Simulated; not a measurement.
# Ni_B (−2) in a 54-atom cell of BP (F-43m)

How does the lattice of BP (F-43m) respond to Ni_B at charge −2, and which states lie at the filling edge? The model is a cell of 54 host atoms with 1 B taken out and 1 Ni put in.

Method: plane-wave PAW DFT, r2SCAN; relaxation and single points of a defect supercell at fixed charge in a uniform background.

### Step 1. The structure

The cell holds 54 atoms: 26 B, 27 P and 1 Ni. Cell: a = 9.623 Å, b = 9.623 Å, c = 9.623 Å, α = 60.0°, β = 60.0°, γ = 60.0°. It derives from BP (space group F-43m). Nearest the centre at fractional (0.667, 0.333, 0.667): Ni47 at 0.00 Å, P22 at 1.96 Å, P40 at 1.96 Å, P24 at 1.96 Å, P28 at 1.96 Å, B41 at 3.21 Å, B35 at 3.21 Å, B29 at 3.21 Å. The cell carries charge −2.

The host's dielectric constants go in as inputs: 9.31 for the electrons alone, 9.42 with the ions, computed on the host (DFPT, PBEsol, on the r2SCAN cell), and a cell off the functional's own equilibrium shifts the ionic part.

The cell's shortest repeat is 9.6 Å.

Spin is on, and the cell's moment is fixed at 1 μB.

### Step 2. Relaxation, r2SCAN

Each atom starts 0.05 Å or so off its site in a random direction: a symmetric start keeps its symmetry, and would miss off-centre moves and Jahn–Teller distortions. Forces are taken on a 2×2×2 shifted mesh. The cell holds 2 electrons more than the neutral one, with a uniform background that keeps it neutral on the whole. The electron count is odd, so at least one spin is unpaired; this run locks the moment at 1 μB.

The input, qm2_M1.relax/input.yaml:

```yaml
crystal:
  lattice:
    - [0.0, 6.80455623, 6.80455623]
    - [6.80455623, 0.0, 6.80455623]
    - [6.80455623, 6.80455623, 0.0]
  atoms:
    - { symbol: B, position: [0.0, 0.0, 0.0] }
    - { symbol: P, position: [0.25, 0.25, 0.25] }
    - { symbol: B, position: [0.0, 0.0, 0.33333333] }
    - { symbol: P, position: [0.25, 0.25, 0.58333333] }
    - { symbol: B, position: [0.0, 0.0, 0.66666667] }
    - { symbol: P, position: [0.25, 0.25, 0.91666667] }
    - { symbol: B, position: [0.0, 0.33333333, 0.0] }
    - { symbol: P, position: [0.25, 0.58333333, 0.25] }
    - { symbol: B, position: [0.0, 0.33333333, 0.33333333] }
    - { symbol: P, position: [0.25, 0.58333333, 0.58333333] }
    - { symbol: B, position: [0.0, 0.33333333, 0.66666667] }
    - { symbol: P, position: [0.25, 0.58333333, 0.91666667] }
    - { symbol: B, position: [0.0, 0.66666667, 0.0] }
    - { symbol: P, position: [0.25, 0.91666667, 0.25] }
    - { symbol: B, position: [0.0, 0.66666667, 0.33333333] }
    - { symbol: P, position: [0.25, 0.91666667, 0.58333333] }
    - { symbol: B, position: [0.0, 0.66666667, 0.66666667] }
    - { symbol: P, position: [0.25, 0.91666667, 0.91666667] }
    - { symbol: B, position: [0.33333333, 0.0, 0.0] }
    - { symbol: P, position: [0.58333333, 0.25, 0.25] }
    - { symbol: B, position: [0.33333333, 0.0, 0.33333333] }
    - { symbol: P, position: [0.58333333, 0.25, 0.58333333] }
    - { symbol: B, position: [0.33333333, 0.0, 0.66666667] }
    - { symbol: P, position: [0.58333333, 0.25, 0.91666667] }
    - { symbol: B, position: [0.33333333, 0.33333333, 0.0] }
    - { symbol: P, position: [0.58333333, 0.58333333, 0.25] }
    - { symbol: B, position: [0.33333333, 0.33333333, 0.33333333] }
    - { symbol: P, position: [0.58333333, 0.58333333, 0.58333333] }
    - { symbol: B, position: [0.33333333, 0.33333333, 0.66666667] }
    - { symbol: P, position: [0.58333333, 0.58333333, 0.91666667] }
    - { symbol: B, position: [0.33333333, 0.66666667, 0.0] }
    - { symbol: P, position: [0.58333333, 0.91666667, 0.25] }
    - { symbol: B, position: [0.33333333, 0.66666667, 0.33333333] }
    - { symbol: P, position: [0.58333333, 0.91666667, 0.58333333] }
    - { symbol: B, position: [0.33333333, 0.66666667, 0.66666667] }
    - { symbol: P, position: [0.58333333, 0.91666667, 0.91666667] }
    - { symbol: B, position: [0.66666667, 0.0, 0.0] }
    - { symbol: P, position: [0.91666667, 0.25, 0.25] }
    - { symbol: B, position: [0.66666667, 0.0, 0.33333333] }
    - { symbol: P, position: [0.91666667, 0.25, 0.58333333] }
    - { symbol: B, position: [0.66666667, 0.0, 0.66666667] }
    - { symbol: P, position: [0.91666667, 0.25, 0.91666667] }
    - { symbol: B, position: [0.66666667, 0.33333333, 0.0] }
    - { symbol: P, position: [0.91666667, 0.58333333, 0.25] }
    - { symbol: B, position: [0.66666667, 0.33333333, 0.33333333] }
    - { symbol: P, position: [0.91666667, 0.58333333, 0.58333333] }
    - { symbol: Ni, position: [0.66666667, 0.33333333, 0.66666667], spin: 1.0 }
    - { symbol: P, position: [0.91666667, 0.58333333, 0.91666667] }
    - { symbol: B, position: [0.66666667, 0.66666667, 0.0] }
    - { symbol: P, position: [0.91666667, 0.91666667, 0.25] }
    - { symbol: B, position: [0.66666667, 0.66666667, 0.33333333] }
    - { symbol: P, position: [0.91666667, 0.91666667, 0.58333333] }
    - { symbol: B, position: [0.66666667, 0.66666667, 0.66666667] }
    - { symbol: P, position: [0.91666667, 0.91666667, 0.91666667] }
  host:
    repeats: [3, 3, 3]
    atoms:
      - { symbol: B, position: [0.0, 0.0, 0.0] }
      - { symbol: P, position: [0.75, 0.75, 0.75] }
total_charge: -2
basis:
  ecutwfc: 500
  xc_grid: 2
hamiltonian:
  xc: r2scan
  pseudopotentials: { kind: paw, paw: { folder: soft_1 } }
kpoints:
  mp_grid: { grid: [2, 2, 2], shift: [0.5, 0.5, 0.5] }
magnetization:
  spin_polarized: true
  initial_magnetization: 1
  spin_locking: { lock_magnetization: hard }
scf:
  occupations: { method: fixed }
  max_iter: 100
output:
  forces: true
  charged_corrections:
    epsilon: 9.31
    static_epsilon: 9.42
    defect_position: [0.666667, 0.333333, 0.666667]
relax:
  f_tol: 0.02
  max_steps: 80
  random_displacement: { amplitude: 0.05, seed: 7703 }
checkpoint:
  write: "../qm2_M1.relax.run"
  compress: false
  write_wavefunctions: true
  write_every: 100000
```

Run with:

```sh
> dft run input.yaml --threads 4 --pin off --max-ram 7536MiB --backend cpu --events-out ev --progress --plain --runs-dir out
```

Numbers of over 12 decimals in the logs are rounded to 6 here.

Log:

```text
[... repeated set-up lines and file paths are left out, and long positions are rounded to six places ...]
Warning: This run holds its total moment fixed (magnetization.spin_locking.lock_magnetization: hard) and mixes its density by anderson or broyden (scf.mixing.algorithm, typed or taken by auto). [...]
Engine: dft, aarch64-unknown-linux-gnu
Pseudopotentials: kind: paw
Pseudopotential: B, paw, valence charge 3, recommended cutoff 500 eV (meta_gga), soft_1/B.paw
Pseudopotential: P, paw, valence charge 5, recommended cutoff 500 eV (meta_gga), soft_1/P.paw
Pseudopotential: Ni, paw, valence charge 18, recommended cutoff 500 eV (meta_gga), soft_1/Ni.paw
Functional definition: r2SCAN
  parameter k0 = 0.174
  parameter k1 = 0.065
  parameter a1 = 4.9479
  exchange = r2scan_x(k0 = k0, k1 = k1, a1 = a1)
  correlation = r2scan_c
Crystal: 54 atoms, lattice volume = 630.129 Å³
Basis set: ecut = 500 eV, 16049 PW (Γ), exchange–correlation on 144×144×144 points (8 copies of the dense FFT grid, shifted against one another)
Bands: 171, of which v1, the nominal top of the filled ones, is band 117 counted from 1 (116 counted from 0)
Symmetry: 1 space group operations
k-points: 4 of 8 (time reversal used)
Non-local potential: B, projectors of the file, l = 0: 2, l = 1: 2, l = 2: 1
Non-local potential: P, projectors of the file, l = 0: 2, l = 1: 2, l = 2: 1
Non-local potential: Ni, projectors of the file, l = 0: 3, l = 1: 2, l = 2: 3, l = 3: 1
PAW form: soft (Blöchl's): semilocal exchange-correlation on the pseudo side does not see the compensation charge
PAW frozen core: B, regenerated for the run's functional (the file was generated under x = pbe(κ = 0.804, μ = 0.219515), c = pbe(β = 0.066725))
PAW frozen core: P, regenerated for the run's functional (the file was generated under x = pbe(κ = 0.804, μ = 0.219515), c = pbe(β = 0.066725))
PAW frozen core: Ni, regenerated for the run's functional (the file was generated under x = pbe(κ = 0.804, μ = 0.219515), c = pbe(β = 0.066725))
PAW one-centre angular grid: B, 302 points (default); XC on 223 of its mesh's 2233 points in the sphere
PAW one-centre angular grid: P, 302 points (default); XC on 160 Gauss nodes
PAW one-centre angular grid: Ni, 590 points (default); XC on 160 Gauss nodes
Initial density: superposition of atomic densities (chi_scale 0.1, normalization cell)
Starting moments: Σ|m| = 1 μB on 1 of 54 sites
Initial wavefunctions: pseudopotential atomic-orbital guess
Functional: x = r2scan, c = r2scan; τ floored in thin density (d = 2e-4 eV/Å³)
SCF iter   1: F=—  HF=-30423.160282 eV  |F-HF|=—  |Δ(HF+E_count)|=         —  Δρ=4.58e-2 (↑4.58e-2 ↓4.21e-2)  dr2=4.89e1  dr2_τ=1.46e0  dr2_m=4.44e-1  M=1.000 μB ∫|m|=1.030 μB  β_m=1.20  ethr=3.10e-3  ⟨swp⟩=5.8  Hψ=4942  notcnv=0  defer=389
preconditioner: auto → Resta (q_TF=auto, 2.311 Å⁻¹)  ε∞=4.7  [insulator: Δε(μ)=0.020 eV  Ē_g=11.512 eV  n_scr=136 (ndim 8)  ℏωp=22.2 eV  f_vac=0.000  ε∞_Penn≈4.7]
spin=Collinear: Resta preconditioning applied to the charge; magnetization (m = ρ↑ − ρ↓) channel mixes plain (no charge-response kernel on spin).
SCF iter   2: F=—  HF=-30417.196664 eV  |F-HF|=—  |Δ(HF+E_count)|=    5.96e0  Δρ=2.96e-2 (↑2.94e-2 ↓2.96e-2)  dr2=2.29e1  dr2_τ=5.00e-2  dr2_m=7.17e-3  M=1.000 μB ∫|m|=1.082 μB  β_m=1.20  ethr=3.10e-3  ⟨swp⟩=2.5  Hψ=2409  notcnv=0  defer=398  κ⁻¹=1.0e0(r=1)
SCF iter   3: F=—  HF=-30414.529657 eV  |F-HF|=—  |Δ(HF+E_count)|=    2.67e0  Δρ=2.11e-2 (↑1.83e-2 ↓2.11e-2)  dr2=7.49e0  dr2_τ=1.88e-2  dr2_m=2.75e-2  M=1.000 μB ∫|m|=1.155 μB  β_m=1.20  ethr=3.10e-3  ⟨swp⟩=3.6  Hψ=1997  notcnv=0  defer=415  κ⁻¹=6.4e-1(r=2)
SCF iter   4: F=—  HF=-30413.893270 eV  |F-HF|=—  |Δ(HF+E_count)|=   6.36e-1  Δρ=8.96e-3 (↑7.19e-3 ↓8.96e-3)  dr2=1.54e0  dr2_τ=4.82e-3  dr2_m=2.46e-2  M=1.000 μB ∫|m|=1.110 μB  β_m=1.20  ethr=3.10e-3  ⟨swp⟩=2.5  Hψ=1786  notcnv=0  defer=396  κ⁻¹=6.8e-2(r=3)
SCF iter   5: F=—  HF=-30413.837848 eV  |F-HF|=—  |Δ(HF+E_count)|=   5.54e-2  Δρ=4.17e-3 (↑4.17e-3 ↓4.14e-3)  dr2=4.74e-1  dr2_τ=1.18e-3  dr2_m=2.08e-4  M=1.000 μB ∫|m|=1.095 μB  β_m=1.20  ethr=6.61e-4  ⟨swp⟩=2.0  Hψ=1045  notcnv=0  defer=419  κ⁻¹=8.5e-3(r=4)
SCF iter   6: F=—  HF=-30413.834184 eV  |F-HF|=—  |Δ(HF+E_count)|=   3.66e-3  Δρ=1.47e-3 (↑1.47e-3 ↓1.14e-3)  dr2=2.96e-2  dr2_τ=3.81e-4  dr2_m=5.50e-4  M=1.000 μB ∫|m|=1.080 μB  β_m=1.20  ethr=2.03e-4  ⟨swp⟩=3.2  Hψ=1965  notcnv=0  defer=420  κ⁻¹=9.1e-4(r=5)
SCF iter   7: F=—  HF=-30413.836981 eV  |F-HF|=—  |Δ(HF+E_count)|=   2.80e-3  Δρ=7.37e-4 (↑7.20e-4 ↓7.37e-4)  dr2=7.80e-3  dr2_τ=1.82e-4  dr2_m=7.43e-6  M=1.000 μB ∫|m|=1.082 μB  β_m=1.20  ethr=1.27e-5  ⟨swp⟩=3.1  Hψ=1880  notcnv=0  defer=420  κ⁻¹=6.2e-5(r=6)
SCF iter   8: F=—  HF=-30413.841164 eV  |F-HF|=—  |Δ(HF+E_count)|=   4.18e-3  Δρ=1.62e-4 (↑1.62e-4 ↓1.49e-4)  dr2=3.80e-4  dr2_τ=8.48e-6  dr2_m=9.28e-6  M=1.000 μB ∫|m|=1.086 μB  β_m=1.20  ethr=3.35e-6  ⟨swp⟩=2.2  Hψ=2139  notcnv=0  defer=420  κ⁻¹=5.9e-6(r=7)
SCF iter   9: F=—  HF=-30413.841294 eV  |F-HF|=—  |Δ(HF+E_count)|=   1.30e-4  Δρ=1.04e-4 (↑9.92e-5 ↓1.04e-4)  dr2=1.85e-4  dr2_τ=1.04e-6  dr2_m=7.40e-7  M=1.000 μB ∫|m|=1.084 μB  β_m=1.20  ethr=1.63e-7  ⟨swp⟩=3.2  Hψ=2311  notcnv=0  defer=420  κ⁻¹=3.0e-6(r=8)
SCF iter  10: F=—  HF=-30413.841331 eV  |F-HF|=—  |Δ(HF+E_count)|=   3.71e-5  Δρ=5.20e-5 (↑3.17e-5 ↓5.20e-5)  dr2=3.57e-5  dr2_τ=2.03e-7  dr2_m=1.37e-6  M=1.000 μB ∫|m|=1.082 μB  β_m=1.20  ethr=7.96e-8  ⟨swp⟩=2.2  Hψ=1839  notcnv=0  defer=420  κ⁻¹=5.1e-7(r=8)
SCF iter  11: F=—  HF=-30413.841333 eV  |F-HF|=—  |Δ(HF+E_count)|=   1.93e-6  Δρ=2.74e-5 (↑1.65e-5 ↓2.74e-5)  dr2=1.05e-5  dr2_τ=8.69e-8  dr2_m=3.53e-7  M=1.000 μB ∫|m|=1.082 μB  β_m=1.20  ethr=4.29e-9  ⟨swp⟩=5.0  Hψ=3965  notcnv=0  κ⁻¹=2.3e-7(r=8)
SCF iter  12: F=—  HF=-30413.841334 eV  |F-HF|=—  |Δ(HF+E_count)|=   1.22e-6  Δρ=2.15e-5 (↑1.33e-5 ↓2.15e-5)  dr2=6.93e-6  dr2_τ=4.80e-8  dr2_m=1.46e-7  M=1.000 μB ∫|m|=1.082 μB  β_m=1.20  ethr=4.29e-9  ⟨swp⟩=4.4  Hψ=3398  notcnv=0  κ⁻¹=1.9e-7(r=8)
SCF iter  13: F=—  HF=-30413.841335 eV  |F-HF|=—  |Δ(HF+E_count)|=   4.66e-7  Δρ=1.46e-5 (↑9.11e-6 ↓1.46e-5)  dr2=3.08e-6  dr2_τ=1.63e-8  dr2_m=5.94e-8  M=1.000 μB ∫|m|=1.082 μB  β_m=1.20  ethr=2.97e-9  ⟨swp⟩=4.6  Hψ=3559  notcnv=0  κ⁻¹=2.0e-7(r=8)
SCF iter  14: F=-30413.841335 eV  HF=-30413.841335 eV  |F-HF|=1.08e-7  |Δ(HF+E_count)|=   4.04e-7  Δρ=3.65e-6 (↑3.65e-6 ↓3.00e-6)  dr2=1.72e-7  dr2_τ=2.29e-9  dr2_m=1.65e-8  M=1.000 μB ∫|m|=1.082 μB  ethr=1.32e-9  ⟨swp⟩=4.6  Hψ=3607  notcnv=0
SCF 1 converged in 14 iterations: F = -30413.841335 eV  dr2 = 1.72e-7
[...]
SCF iter   5: F=—  HF=-30416.057658 eV  |F-HF|=—  |Δ(HF+E_count)|=   1.62e-4  Δρ=2.29e-5 (↑2.29e-5 ↓2.29e-5)  dr2=7.18e-6  dr2_τ=7.97e-8  dr2_m=1.02e-7  M=1.000 μB ∫|m|=1.109 μB  β_m=1.20  ethr=1.31e-8  ⟨swp⟩=2.9  Hψ=1940  notcnv=0  defer=396  κ⁻¹=1.4e-3(r=4)
SCF iter   6: F=—  HF=-30416.057664 eV  |F-HF|=—  |Δ(HF+E_count)|=   5.64e-6  Δρ=1.54e-5 (↑1.10e-5 ↓1.54e-5)  dr2=2.54e-6  dr2_τ=1.35e-8  dr2_m=7.24e-8  M=1.000 μB ∫|m|=1.109 μB  β_m=1.20  ethr=3.08e-9  ⟨swp⟩=3.0  Hψ=1941  notcnv=0  defer=396  κ⁻¹=8.0e-4(r=5)
SCF iter   7: F=—  HF=-30416.057666 eV  |F-HF|=—  |Δ(HF+E_count)|=   1.93e-6  Δρ=1.10e-5 (↑5.82e-6 ↓1.10e-5)  dr2=1.13e-6  dr2_τ=6.58e-9  dr2_m=9.09e-8  M=1.000 μB ∫|m|=1.109 μB  β_m=1.20  ethr=1.09e-9  ⟨swp⟩=2.9  Hψ=1948  notcnv=0  defer=396  κ⁻¹=2.6e-4(r=6)
SCF iter   8: F=—  HF=-30416.057667 eV  |F-HF|=—  |Δ(HF+E_count)|=   1.10e-6  Δρ=5.41e-6 (↑3.33e-6 ↓5.41e-6)  dr2=3.82e-7  dr2_τ=1.98e-9  dr2_m=2.15e-8  M=1.000 μB ∫|m|=1.109 μB  β_m=1.20  ethr=4.86e-10  ⟨swp⟩=3.0  Hψ=1958  notcnv=0  defer=396  κ⁻¹=1.5e-5(r=7)
SCF iter   9: F=—  HF=-30416.057667 eV  |F-HF|=—  |Δ(HF+E_count)|=   2.71e-7  Δρ=2.62e-6 (↑2.33e-6 ↓2.62e-6)  dr2=1.37e-7  dr2_τ=5.84e-10  dr2_m=6.33e-10  M=1.000 μB ∫|m|=1.109 μB  β_m=1.20  ethr=1.64e-10  ⟨swp⟩=3.0  Hψ=1955  notcnv=0  defer=396  κ⁻¹=8.7e-6(r=8)
SCF iter  10: F=-30416.057667 eV  HF=-30416.057667 eV  |F-HF|=4.17e-9  |Δ(HF+E_count)|=   6.44e-8  Δρ=1.04e-6 (↑1.04e-6 ↓9.79e-7)  dr2=1.38e-8  dr2_τ=1.57e-10  dr2_m=3.53e-10  M=1.000 μB ∫|m|=1.109 μB  ethr=4.29e-11  ⟨swp⟩=5.0  Hψ=4315  notcnv=0
SCF 7 converged in 10 iterations: F = -30416.057667 eV  dr2 = 1.38e-8
relax step   7: F+E_penalty+E_count = -30416.05766739 eV  Δ(F+E_penalty+E_count) = -2.302e-4 eV  max|allowed force component| = 1.594e-2 eV/Å  Δτ_max = 0.0084 Å  (10 SCF iters, accepted)
NSCF: frozen V_eff on 4 k-points
the band table was solved once a step of the walk had ended and its energy, with any forces and stress, was formed, with the checks that follow a solve (7766 applications of the Hamiltonian). They found nothing against the state; [...]
iter 1 solved again at ethr=5.92e-12 eV; its pass at ethr=3.10e-3 eV (dr2=1.38e-8 eV) is discarded
SCF iter   1: F=—  HF=-30416.057667 eV  |F-HF|=—  |Δ(HF+E_count)|=         —  Δρ=1.04e-6 (↑1.04e-6 ↓9.79e-7)  dr2=1.38e-8  dr2_τ=1.57e-10  dr2_m=3.52e-10  M=1.000 μB ∫|m|=1.109 μB  β_m=1.20  ethr=5.92e-12  ⟨swp⟩=1.0  Hψ=3808  notcnv=0
SCF iter   2: F=-30416.057667 eV  HF=-30416.057667 eV  |F-HF|=2.26e-9  |Δ(HF+E_count)|=   3.13e-9  Δρ=7.25e-7 (↑7.25e-7 ↓7.18e-7)  dr2=8.13e-9  dr2_τ=6.29e-11  dr2_m=2.41e-11  M=1.000 μB ∫|m|=1.109 μB  ethr=5.92e-12  ⟨swp⟩=3.0  Hψ=3264  notcnv=0
SCF 8 converged in 2 iterations: F = -30416.057667 eV  dr2 = 8.13e-9
NSCF: frozen V_eff on 4 k-points
the band table was solved once a step of the walk had ended and its energy, with any forces and stress, was formed, with the checks that follow a solve (5025 applications of the Hamiltonian). They found nothing against the state; [...]
SCF converged after 2 iterations
Stability not checked: this state was not tested for a lower state beside it, because the mixer in use, unlike msr1, does not test its closes by its own steps (another_mixer; see scf.mixing.algorithm and scf.lower_state_search)
Magnetization: 1.0000 μB (117.0000 up, 116.0000 down)
Absolute magnetization: 1.1105 μB (∫|ρ↑−ρ↓|, with the PAW one-centre terms)
Spin contamination: 0.0109 ħ² per cell (⟨S²⟩ above its minimum at these occupations)
Per-site moments (μB) at R_I (Å): [(-0.000473582, 0.810857), (0.012969, 0.803047), (0.000258407, 0.811375), [... 51 left out ...]
Free energy (F): -30416.057667 eV
Harris-Foulkes:  -30416.057667 eV  (|F-HF|=2.26e-9)
Internal energy: -30416.057667 eV  (E = F + TS)
E sigma→0 (E₀):  -30416.057667 eV
Fermi energy:    10.955544 (↑ 10.649332, ↓ 10.955544) eV
--- Per-component energies (eV) ---
  E_band       = 108.166462
  E_kinetic    = 3603.629208
  E_local      = -7210.312322  (includes V_loc(G=0)·N_el)
  E_nonlocal   = 933.495019
  E_hartree    = 3322.252595
  E_xc         = -2845.691708
  E_vxc        = -3102.702984  (∫ρ·V_xc dr)
  E_paw        = -19023.981692  (= ΣΔE_a)
  E_vpaw       = -905.447881  (= ΣTr[D̂ρ^β])
  E_aug_tail   = 0.000492  (compensation charges beyond the density's cutoff)
  E_vtau       = 144.998572  (kinetic-family band-sum trace: ∫τ·v_τ [+ j·A + Jᵃ·Aᵃ] dr)
  E_ewald      = -9192.216954
  E_core_change = -3.232306  (= ΣΔE_core)
  E_smearing   = -0.000000  (= −TS)
  E_closure    = 0.000000  (closes the sum)
  E_deformation_potential = -33.004043  (in the stress; not in F)
  Σ components = -30416.057667   (vs F -30416.057667, Δ=0.00e0)
--- Forces (eV/Å), atoms counted from 1 ---
  atom   1  B     -0.00016471    -0.00105225     0.00027649
  atom   2  P     -0.00363435    -0.00147533     0.00120566
  [... 19 atoms left out ...]
  atom  22  P      0.01170239     0.00253121    -0.00535099
  [... 1 atom left out ...]
  atom  24  P      0.00572591    -0.00576396    -0.01028057
  atom  25  B     -0.00195392     0.00502290     0.00196270
  [... 2 atoms left out ...]
  atom  28  P      0.00591301    -0.00325671    -0.00302094
  atom  29  B     -0.00502853    -0.00480913    -0.00538726
  [... 5 atoms left out ...]
  atom  35  B     -0.00260237     0.00369445     0.00443263
  [... 4 atoms left out ...]
  atom  40  P      0.00237942     0.00030393     0.00500888
  atom  41  B     -0.00300261     0.00108120    -0.00351203
  [... 3 atoms left out ...]
  atom  45  B     -0.00725831    -0.00503180     0.00564794
  [... 1 atom left out ...]
  atom  47  Ni    -0.01596179     0.00842224     0.01561515
  [... 7 atoms left out ...]
  max |Σ_I F_I| component: 4.05e-3 eV/Å
--- Charged-cell corrections in eV (Makov–Payne, q = -2.000 e, ε = 9.420) ---
  F (periodic)     = -30416.057667  (uncorrected; the corrections below are reported, never added to it)
  E_corr1          = +1.029977  (monopole, q²α_M/2εL)
  F Makov-Payne    = -30415.027691  (F + E_corr1; no measured alignment; for a localised charge, not one spread in a band: unchecked)
  no potential alignment in this run, which stands beside a crystal: run the host's input off dft write-host-input, and read the two finished runs by dft place-levels (neither reads a slab, a wire or a sheet, whose cell leaves a vacuum)
--- Band table (eV; the first three rows and the last of 8) ---
  k-point 0 ↑: bands = ["-96.8545", "-55.9161", "-55.8368", "-55.5615", [... 163 left out ...] "15.8460", "15.9585", "15.9640", "15.9855"]
  k-point 1 ↑: bands = ["-96.8545", "-55.9161", "-55.8368", "-55.5615", [... 163 left out ...] "15.7912", "15.9485", "15.9962", "16.0041"]
  [... further k-points left out ...]
--- Relaxed structure (7 steps of the walk, 6 accepted, 0 SCFs on fresh bases) ---
  F+E_penalty+E_count = -30416.05766739 eV   max|allowed force component| = 1.594e-2 eV/Å
  atoms:
    - { symbol: B, position: [0.000592, 0.000236, -0.000182] }
    - { symbol: P, position: [0.249471, 0.251042, 0.248968] }
    [... 19 atoms left out ...]
    - { symbol: P, position: [0.578570, 0.243597, 0.577363] }
    [... 1 atom left out ...]
    - { symbol: P, position: [0.583976, 0.246944, 0.924399] }
    - { symbol: B, position: [0.335685, 0.332035, 0.001228] }
    [... 2 atoms left out ...]
    - { symbol: P, position: [0.580231, 0.597735, 0.579178] }
    - { symbol: B, position: [0.332990, 0.331516, 0.664269] }
    [... 5 atoms left out ...]
    - { symbol: B, position: [0.333623, 0.670814, 0.664652] }
    [... 4 atoms left out ...]
    - { symbol: P, position: [0.923822, 0.247454, 0.583300] }
    - { symbol: B, position: [0.665193, -0.000918, 0.664332] }
    [... 3 atoms left out ...]
    - { symbol: B, position: [0.665076, 0.331477, 0.332137] }
    [... 1 atom left out ...]
    - { symbol: Ni, position: [0.661234, 0.336790, 0.662398] }
    [... 7 atoms left out ...]
```

Elapsed: 9.5 min, on 4 threads of Arm Neoverse V1, shared host; peak memory 3.7 GiB; 37 min of CPU time.

(Continued in part 2 of 2.)

[Logs are printed without paths, hosts, clocks, repeated set-up lines and the standing remarks that a program may print on its own settings, such as how far it seeks lower states.]

[Hosts, paths, dates, database ids (printed as entryN), source tags and the programs' standing remarks are cut or masked in the printed files.]

[A defect's name tells the site on which it was built; relaxed atoms can leave that site.]

[For some hosts the program warned that the k-mesh of the response run may be too coarse for force constants and the static dielectric constant; such warnings are not shown here.]
